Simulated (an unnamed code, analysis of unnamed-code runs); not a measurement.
**A defect in a sheet: Hf_S in monolayer HfS2**

We look for the structure, spin, formation energy and gap states of neutral Hf_S in monolayer HfS2. Model: a cell of 27 host atoms with 1 S taken out and 1 Hf put in.

Program: the unnamed code. Level of theory: plane-wave PAW DFT, PBEsol; supercells relaxed in a periodic cell with vacuum, the primitive cell and the final single points with the Coulomb interaction cut along the normal. Results are calculated unless marked as measured.

This is a report of a sequence of runs, with most program output left out.

## (1) Starting point

The cell holds 27 atoms: 10 Hf and 17 S. Its edges and angles: a = 10.791 Å, b = 10.791 Å, c = 33.000 Å, α = 90.0°, β = 90.0°, γ = 120.0°. It derives from HfS2 (HfS2 monolayer (from P-3m1)), repeated 3×3×1. Vacuum lies along c. Nearest the centre at fractional (0.556, 0.444, 0.544): Hf14 at 0.00 Å, Hf10 at 2.53 Å, Hf1 at 2.53 Å, Hf13 at 2.53 Å, S24 at 3.56 Å, S12 at 3.56 Å, S15 at 3.56 Å, S23 at 3.60 Å.

Coordinates:

```xyz
27
Lattice="10.7913 0.0000 0.0000 -5.3957 9.3456 0.0000 0.0000 0.0000 33.0000" Properties=species:S:1:pos:R:3
Hf    1.7986    3.1152   16.5000
S     1.7986    1.0384   17.9457
S     0.0000    2.0768   15.0543
Hf    0.0000    6.2304   16.5000
S     0.0000    4.1536   17.9457
S    -1.7986    5.1920   15.0543
Hf   -1.7986    9.3456   16.5000
S    -1.7986    7.2688   17.9457
S    -3.5971    8.3072   15.0543
Hf    5.3957    3.1152   16.5000
S     5.3957    1.0384   17.9457
S     3.5971    2.0768   15.0543
Hf    3.5971    6.2304   16.5000
Hf    3.5971    4.1536   17.9457
S     1.7986    5.1920   15.0543
Hf    1.7986    9.3456   16.5000
S     1.7986    7.2688   17.9457
S     0.0000    8.3072   15.0543
Hf    8.9928    3.1152   16.5000
S     8.9928    1.0384   17.9457
S     7.1942    2.0768   15.0543
Hf    7.1942    6.2304   16.5000
S     7.1942    4.1536   17.9457
S     5.3957    5.1920   15.0543
Hf    5.3957    9.3456   16.5000
S     5.3957    7.2688   17.9457
S     3.5971    8.3072   15.0543
```

The cell's shortest repeat is 10.8 Å.

## (2) The perfect sheet

One layer is cut from the bulk crystal and relaxed, atoms and in-plane cell, with the Coulomb interaction cut along the normal so that the layer doesn't feel its images.

File cell/input.yaml:

```yaml
crystal:
  lattice:
    - [3.639664, 0.0, 0.0]
    - [-1.819832, 3.152042, 0.0]
    - [0.0, 0.0, 26.858806]
  atoms:
    - { symbol: Hf, position: [1.0, 1.0, 0.5] }
    - { symbol: S, position: [0.6666667, 0.3333333, 0.5532192] }
    - { symbol: S, position: [0.3333333, 0.6666667, 0.4467808] }
  periodic: [true, true, false]
basis:
  ecutwfc: 420
  xc_grid: 2
hamiltonian:
  xc: pbesol
kpoints:
  mp_grid: { grid: [10, 10, 1] }
scf:
  occupations: { method: fermi_dirac, width: 0.02 }
  max_iter: 80
relax:
  f_tol: 0.005
  max_steps: 60
  cell: {}
output:
  forces: true
checkpoint:
  write: "../cell.run"
  compress: false
  write_wavefunctions: false
  write_every: 100000
```

On the command line:

```sh
> dft run input.yaml --threads 4 --pin off --max-ram 15073MiB --backend cpu --events-out ev --progress --plain --runs-dir out
```

It took 9.6 s on 4 threads of Arm Neoverse V1, shared host; peak memory 0.64 GiB.

The in-plane vectors went from 3.640 and 3.640 Å, as in the bulk, to 3.597 and 3.597 Å; the layer is 2.89 Å thick between its outer atoms.

## (3) Does the sheet stay flat and symmetric?

The defect-free supercell is relaxed from atoms displaced by 0.08 Å at random. A buckling or a charge-density wave of the sheet itself would otherwise be counted to the defect.

File pristine.relax/input.yaml:

```yaml
crystal:
  lattice:
    - [10.791330164, 0.0, 0.0]
    - [-5.395665082, 9.3455660626, 0.0]
    - [0.0, 0.0, 15.0]
  atoms:
    - { symbol: Hf, position: [0.3333333333, 0.3333333333, 0.5] }
    - { symbol: S, position: [0.2222222222, 0.1111111111, 0.5963780819] }
    - { symbol: S, position: [0.1111111111, 0.2222222222, 0.4036219181] }
    - { symbol: Hf, position: [0.3333333333, 0.6666666667, 0.5] }
[... 17 atom lines left out ...]
    - { symbol: Hf, position: [1.0, 0.6666666667, 0.5] }
    - { symbol: S, position: [0.8888888889, 0.4444444444, 0.5963780819] }
    - { symbol: S, position: [0.7777777778, 0.5555555556, 0.4036219181] }
    - { symbol: Hf, position: [1.0, 1.0, 0.5] }
    - { symbol: S, position: [0.8888888889, 0.7777777778, 0.5963780819] }
    - { symbol: S, position: [0.7777777778, 0.8888888889, 0.4036219181] }
basis:
  ecutwfc: 420
  xc_grid: 2
hamiltonian:
  xc: pbesol
kpoints:
  mp_grid: { grid: [2, 2, 1] }
scf:
  occupations: { method: fermi_dirac, width: 0.01 }
  max_iter: 80
output:
  forces: true
relax:
  f_tol: 0.015
  max_steps: 100
  random_displacement: { amplitude: 0.08, seed: 5762 }
```

The job ended after 91 s (4 threads; peak memory 5.1 GiB; 5.9 min of CPU time).

A first try of the k-points missed the dense mesh's energy by 78 meV an atom, so the mesh was refined. At a 2×2×1 Γ-centred mesh the symmetric supercell lies within 5 meV an atom of the primitive cell's dense mesh.

It returns to the energy of the symmetric cell, so the symmetric sheet is kept as the host.

## (4) Band edges against the vacuum level

With the interaction cut along the normal, the potential far from the sheet is the zero of energy, so band edges and defect states of different cells share one scale, as long as a cell has no dipole along the normal.

File host/input.yaml:

```yaml
crystal:
  lattice:
    - [3.5971100547, 0.0, 0.0]
    - [-1.7985550273, 3.1151886875, 0.0]
    - [0.0, 0.0, 33.0]
  atoms:
    - { symbol: Hf, position: [1.0, 1.0, 0.5] }
    - { symbol: S, position: [0.6666666667, 0.3333333333, 0.5438082191] }
    - { symbol: S, position: [0.3333333333, 0.6666666667, 0.4561917809] }
  periodic: [true, true, false]
basis:
  ecutwfc: 420
  xc_grid: 2
hamiltonian:
  xc: pbesol
kpoints:
  mp_grid: { grid: [6, 6, 1] }
  band_path: { path: [VBM, CBM], npoints: 1 }
scf:
  occupations: { method: fixed }
  max_iter: 80
output:
  forces: true
  eigenvalues: true
  write_potential: true
  volumetric_format: npy
```

The job ended after 3.6 s (4 threads; peak memory 0.62 GiB).

The band edges were searched for over the zone, on the density of this mesh. The valence top lies 6.29 eV and the conduction bottom 5.20 eV below the vacuum level: a gap of 1.09 eV.

## (5) Relaxing the neutral defect

Atoms start from random displacements, so no symmetry is imposed. The relaxation runs in a plain periodic cell, 17 Å high against 33 Å with the cut-off, with 14 Å between the perfect sheet and its image; that is cheaper, but a defect with a dipole feels the field of its images there.

File q0.relax_smeared/input.yaml:

```yaml
crystal:
  lattice:
    - [10.79133016, 0.0, 0.0]
    - [-5.39566508, 9.34556606, 0.0]
    - [0.0, 0.0, 17.0]
  atoms:
    - { symbol: Hf, position: [0.33333333, 0.33333333, 0.5] }
    - { symbol: S, position: [0.22222222, 0.11111111, 0.58503948] }
    - { symbol: S, position: [0.11111111, 0.22222222, 0.41496052] }
    - { symbol: Hf, position: [0.33333333, 0.66666667, 0.5] }
    - { symbol: S, position: [0.22222222, 0.44444444, 0.58503948] }
    - { symbol: S, position: [0.11111111, 0.55555556, 0.41496052] }
    - { symbol: Hf, position: [0.33333333, 1.0, 0.5] }
    - { symbol: S, position: [0.22222222, 0.77777778, 0.58503948] }
[... 15 atom lines left out ...]
    - { symbol: S, position: [0.77777778, 0.55555556, 0.41496052] }
    - { symbol: Hf, position: [1.0, 1.0, 0.5] }
    - { symbol: S, position: [0.88888889, 0.77777778, 0.58503948] }
    - { symbol: S, position: [0.77777778, 0.88888889, 0.41496052] }
basis:
  ecutwfc: 420
  xc_grid: 2
hamiltonian:
  xc: pbesol
kpoints:
  mp_grid: { grid: [2, 2, 1] }
scf:
  occupations: { method: fermi_dirac, width: 0.01 }
  max_iter: 80
output:
  forces: true
relax:
  f_tol: 0.02
  max_steps: 80
  random_displacement: { amplitude: 0.03, seed: 5712 }
```

Elapsed: 8.1 min, on 4 threads; peak memory 6 GiB.

In the next tables energies count from the displaced start, and moves from the positions in the input.

Relaxation path:

```
step  energy less that of the first step (eV)  largest force component (eV/Å)
   1                                   0.0000                          6.4664
   2                                  -1.7028                          4.1444
   3                                  -2.5560                          1.8637
   4                                  -2.9016                          1.0471
   5                                  -3.0337                          0.5400
   6                                  -3.2193                          0.7075
   7                                  -3.4698                          1.0867
   8                                  -3.7310                          0.8751
   9                                  -3.9257                          0.7173
  10                                  -4.1588                          0.3241
  11                                  -4.2896                          0.3329
  12                                  -4.3622                          0.4910
  13                                  -4.4762                          0.3883
  14                                  -4.5426                          0.2363
  15                                  -4.5663                          0.0659
  16                                  -4.5681                          0.0324
  17                                  -4.5684                          0.0072
```

The atoms that moved most (Å, from the sites as typed, ahead of the random displacement, the mean shift of all atoms taken out):

```
atom      dx      dy      dz  length
Hf14   1.216   0.702   0.603   1.528
Hf13   0.004  -0.009  -0.305   0.305
Hf10  -0.005   0.008  -0.303   0.304
 S24   0.036   0.021  -0.269   0.272
 Hf1  -0.191  -0.110  -0.072   0.232
 S17   0.077  -0.124  -0.050   0.154
 S11  -0.069   0.128  -0.049   0.154
 S26  -0.094  -0.115   0.022   0.150
```

Final coordinates:

```xyz
27
Lattice="10.7913 0.0000 0.0000 -5.3957 9.3456 0.0000 0.0000 0.0000 17.0000" Properties=species:S:1:pos:R:3
Hf    1.6116    3.0040    8.4230
S     1.7809    1.0576    9.9818
S    -0.1064    2.0128    7.0705
Hf   -0.0380    6.2095    8.5377
S     0.0110    4.1238    9.9832
S    -1.7975    5.1338    7.0731
Hf   -1.8323    9.3187    8.5365
S    -1.8775    7.2204    9.9546
S    -3.6441    8.3319    7.0727
Hf    5.3950    3.1221    8.1915
S     5.3313    1.1656    9.8911
S     3.4870    2.0517    7.0314
Hf    3.6052    6.2208    8.1899
Hf    4.8180    4.8550   10.5433
S     1.7233    5.1049    7.0308
Hf    1.7656    9.3233    8.5668
S     1.8802    7.1441    9.8908
S    -0.0283    8.2867    7.1010
Hf    8.9034    3.0860    8.5678
S     8.9355    1.0016   10.0330
S     7.2713    2.0037    7.0137
Hf    7.1601    6.2072    8.3895
S     7.0528    4.1296    9.9640
S     5.4364    5.2117    6.7804
Hf    5.3287    9.2774    8.5669
S     5.3063    7.1526    9.9628
S     3.5746    8.4052    7.0130
```

Neighbours of the ideal centre at the end:

```
atom  distance (Å)
Hf14         1.530
Hf13         2.712
Hf10         2.715
 Hf1         2.754
 S17         3.449
 S26         3.452
 S11         3.455
 S23         3.456
```

All neutral relaxations:

```
moment (μB)  filling        outcome  structures computed  largest displacement from the input (Å)  added thickness (Å)     time
          0    fixed  not converged                    -                                        -                    -  2.2 min
          0  smeared      converged                   17                                     1.53                 0.87  8.1 min
```

With the common shift of the atoms taken out, the largest displacement is 1.53 Å, and the sheet with its defect is 0.87 Å thicker than the perfect one.

## (6) Energies and states on the vacuum scale

Single points with the cut-off give energies without the images along the normal, and levels against the vacuum; the images in the plane remain.

The cell differs from the one that the last finished run ended in (c 17.000 → 33.000 Å).

File q0.point.pbesol/input.yaml:

```yaml
crystal:
  lattice:
    - [10.79133016, 0.0, 0.0]
    - [-5.39566508, 9.34556606, 0.0]
    - [0.0, 0.0, 33.0]
  atoms:
    - { symbol: Hf, position: [0.31006379, 0.32143694, 0.49766599] }
    - { symbol: S, position: [0.22160896, 0.11316249, 0.54490402] }
[... 7 atom lines left out ...]
    - { symbol: Hf, position: [0.66697909, 0.3340753, 0.49065043] }
[... 2 atom lines left out ...]
    - { symbol: Hf, position: [0.66690084, 0.66564238, 0.49060315] }
    - { symbol: Hf, position: [0.70621609, 0.51949297, 0.56191856] }
[... 2 atom lines left out ...]
    - { symbol: S, position: [0.55644975, 0.76443788, 0.54214574] }
[... 8 atom lines left out ...]
    - { symbol: S, position: [0.87439068, 0.7653426, 0.54432705] }
    - { symbol: S, position: [0.78093785, 0.89938044, 0.45493965] }
  periodic: [true, true, false]
basis:
  ecutwfc: 420
  xc_grid: 2
hamiltonian:
  xc: pbesol
kpoints:
  mp_grid: { grid: [2, 2, 1] }
scf:
  occupations: { method: fermi_dirac, width: 0.01 }
  max_iter: 80
output:
  forces: true
  eigenvalues: true
  eigenstates: { localisation: true }
  populations: true
  band_densities: [{ bands: [v1, v1] }, { bands: [c1, c1] }]
  dos: { e_range: [-4, 4], de: 0.05, method: smearing }
  write_density: true
  write_potential: true
  volumetric_format: npy
checkpoint:
  write: "../q0.point.pbesol.run"
  compress: false
  write_wavefunctions: false
  write_every: 100000
```

It took 2.5 min on 4 threads; peak memory 11 GiB; 9.5 min of CPU time.

With the cut-off the largest force on the relaxed structure is 0.031 eV/Å, so the structure stays at rest.

States next to the filling edge at the first k-point, on the run's own zero (eigenstates.tsv). The participation number counts the atoms that a state is spread over, of 27; bands count from 0.

```
spin  band  energy (eV)  occupation  participation  largest share on  share
both   175       -6.759        2.00           13.6               S17   0.12
both   176       -6.243        2.00           17.4               S20   0.10
both   177       -6.181        2.00           17.2               S18   0.09
both   178       -5.808        2.00            7.4              Hf14   0.32
both   179       -5.057        2.00           12.7              Hf14   0.19
both   180       -4.907        2.00            8.7              Hf14   0.27
both   181       -4.645        0.00           17.5              Hf14   0.13
both   182       -4.554        0.00           20.4              Hf16   0.08
both   183       -4.489        0.00           16.3              Hf16   0.14
both   184       -4.343        0.00           15.5               Hf7   0.12
both   185       -4.087        0.00            8.7              Hf14   0.30
```

Löwdin populations of the atoms near the centre, and their excess over far atoms of the same element, which can also hold differences between inequivalent host sites (the log counts sites from 0):

```
atom  distance from the centre (Å)  electrons  excess
Hf14                          1.53     25.569   0.213
Hf13                          2.71     25.472   0.116
Hf10                          2.72     25.473   0.117
 Hf1                          2.75     25.364   0.007
 S17                          3.45      6.339   0.083
 S26                          3.45      6.161  -0.095
 S11                          3.46      6.339   0.083
 S23                          3.46      6.161  -0.095
```

Valence density in the ca plane at fractional y = 0.444, through the centre, with atoms of S within 0.45 Å of it. It is the smooth field of the valence electrons, not physical close to the nuclei.

Ten steps, logarithmic in the rise over the least value, from '0' (0.0 e/Å³) to '9' (3.6 e/Å³), each cell a mean:
```
00000000000123343334456543100000000000000000
00000000000011222334677764210000000000000000
00000000000001122235675675310000000000000000
00000000000112222335676775310000000000000000
00000000001233443334567764310000000000000000
00000000001245555544455554321000000000000000
00000000001345555554456776421000000000000000
00000000001234554544457998531000000000000000
00000000000123333333446897521000000000000000
00000000000011222223334554210000000000000000
00000000000001112222333322100000000000000000
00000000000011222222222211000000000000000000
00000000000123343332221110000000000000000000
00000000000234555433221100000000000000000000
00000000001245665544322210000000000000000000
00000000001235555544444331100000000000000000
00000000000123444334566653200000000000000000
00000000000012222235677765310000000000000000
00000000000001122235674675310000000000000000
00000000000011222234677765310000000000000000
00000000000123343334556543100000000000000000
00000000000234555444444321000000000000000000
00000000001235665555432211000000000000000000
00000000000134555544433321000000000000000000
```
Columns run along c (16.0 Å, from fractional 0.30 to 0.79 of the cell), rows up along a (10.8 Å). Atoms in or near the plane, at fractional coordinates: S at (0.54, 0.22), S at (0.54, 0.87).

Electrostatic potential energy in the ca plane at fractional y = 0.444, through the centre, with atoms of S within 0.45 Å of it. With pseudopotentials it is smooth inside the atoms' cores, unlike the true potential.

Ten even steps from '0' (-24 eV) to '9' (1 eV), each cell a mean:
```
99999999999999887766655678999999999999999999
99999999999999998887400027999999999999999999
99999999999999998887100005899999999999999999
99999999999999988877200006899999999999999999
99999999999998877666631247889999999999999999
99999999999987765445775445778899999999999999
99999999999987654235663101467889999999999999
99999999999987765446761000257889999999999999
99999999999999887677862000257889999999999999
99999999999999988888885323567889999999999999
99999999999999998889988766778889999999999999
99999999999999998888998888888899999999999999
99999999999999888878889998899999999999999999
99999999999987767666789999999999999999999999
99999999999986555545688999999999999999999999
99999999999987666555678899999999999999999999
99999999999998887766642368999999999999999999
99999999999999988887400016999999999999999999
99999999999999999887200005999999999999999999
99999999999999998887400027999999999999999999
99999999999999888777754578999999999999999999
99999999999998766655678899999999999999999999
99999999999987656433578999999999999999999999
99999999999998766544578899999999999999999999
```
Columns run along c (16.0 Å, from fractional 0.30 to 0.79 of the cell; values clipped at the 3rd and 97th percentile), rows up along a (10.8 Å). Atoms in or near the plane, at fractional coordinates: S at (0.54, 0.22), S at (0.54, 0.87).

Formation energy from total energies, with S (S12 rings, Pnnm; not the stable S8 form) and Hf (hcp) as references:

```
total moment (μB)  formation energy (eV)
                0                   4.85
```

At the limits that the elements set: 2.48 eV (Hf-rich) and 9.59 eV (S-rich); other compounds of these elements are not counted.

## (7) Summary of results

| Property | Result |
| --- | --- |
| valence top of the perfect sheet below vacuum | 6.29 eV |
| gap of the perfect sheet (PBEsol) | 1.09 eV |
| largest displacement, common shift taken out | 1.53 Å |
| atoms nearest to the centre | Hf 1.53, Hf 2.71, Hf 2.72, Hf 2.75, S 3.45, S 3.45, S 3.46, S 3.46 Å |
| formation energy, elements as references (PBEsol) | 4.85 eV |
| moment of the lowest state among those obtained | 0 μB |

Under PBEsol the neutral defect costs 4.85 eV against the perfect sheet and the elements' reference phases, without spin polarisation, the only state obtained. Keep in mind: the images lie 10.8 Å apart in the plane; semilocal functionals make the gap too small and spread bound carriers; Kohn–Sham levels are not transition levels, and excitons, strong in sheets, are left out; spin–orbit coupling, which matters for the heavy atoms here, is left out; a free-standing sheet, no substrate.

[Logs are printed without paths, hosts, clocks, repeated set-up lines and the standing remarks that a program may print on its own settings, such as how far it seeks lower states.]

[Hosts, paths, dates, database ids (printed as entryN), source tags and the programs' standing remarks are cut or masked in the printed files.]

[Maps of the electrostatic potential energy from the unnamed code leave out the sawtooth potential of an applied field or a dipole correction, so their vacuum need not be flat.]
